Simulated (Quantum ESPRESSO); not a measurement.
# MgS: pressure against volume, fitted and tested on a withheld row

System: MgS, 1 Mg and 1 S in the cell, space group F-43m. From the study “MgS (F-43m): from strain to phonon shift”.

Method: DFT LDA, scalar-relativistic, plane waves, PseudoDojo norm-conserving pseudopotentials (Quantum ESPRESSO 7.5). Settings shared by all rows: cutoff 92 Ry, 8×8×8 k-mesh, fixed occupations, SCF threshold 1.00e-12 Ry.

Each row is one run; the cell is scaled evenly and the fractional positions agree within 0.0002.

Computed values, one withheld (times on 4 MPI ranks of Intel Xeon Platinum 8488C (Sapphire Rapids), shared host):

| volume (Å³/atom) | pressure (GPa) | time |
| --- | --- | --- |
| 20.594 | 4.304 | 6.6 s |
| 21.251 | ? | 7.9 s |
| 21.909 | -0.004 | 6.8 s |
| 22.566 | -1.713 | 11 s |
| 23.223 | -3.181 | 11 s |

Q: Fit the rows given and predict the pressure at volume = 21.251 Å³/atom.

**Law.** The bulk modulus is B = −dP/d ln V, and it changes with volume, so the pressure is fitted as a parabola in u = ln(V/21.909). In symbols, P = c0 + c1 u + c2 u², with pressure in GPa.

**Fit.** Least squares on 4 rows gives c0 = -1.8139e-4, c1 = -61.8242 and c2 = 124.449.

| volume (Å³/atom) | u | computed | fit | computed − fit |
| --- | --- | --- | --- | --- |
| 20.594 | -0.061898 | 4.304 | 4.3034 | 0.0006 |
| 21.909 | 0 | -0.004 | -0.0002 | -0.0038 |
| 22.566 | 0.029547 | -1.713 | -1.7182 | 0.0052 |
| 23.223 | 0.058246 | -3.181 | -3.1790 | -0.0020 |

At V = 21.909, where u = 0, the slope gives B = −dP/d ln V = 61.8 GPa. The fit crosses zero pressure at u = -2.9e-6, V = 21.91 Å³/atom.

**Prediction.** At volume = 21.251 Å³/atom, u = -0.030494, so the law predicts 2.0008 GPa. The computed value is 1.986 GPa, 0.0148 below the prediction (0.7 % of it). The row lies between fitted rows, so this is an interpolation.

[Hosts, paths, dates, database ids (printed as entryN), source tags and the programs' standing remarks are cut or masked in the printed files.]
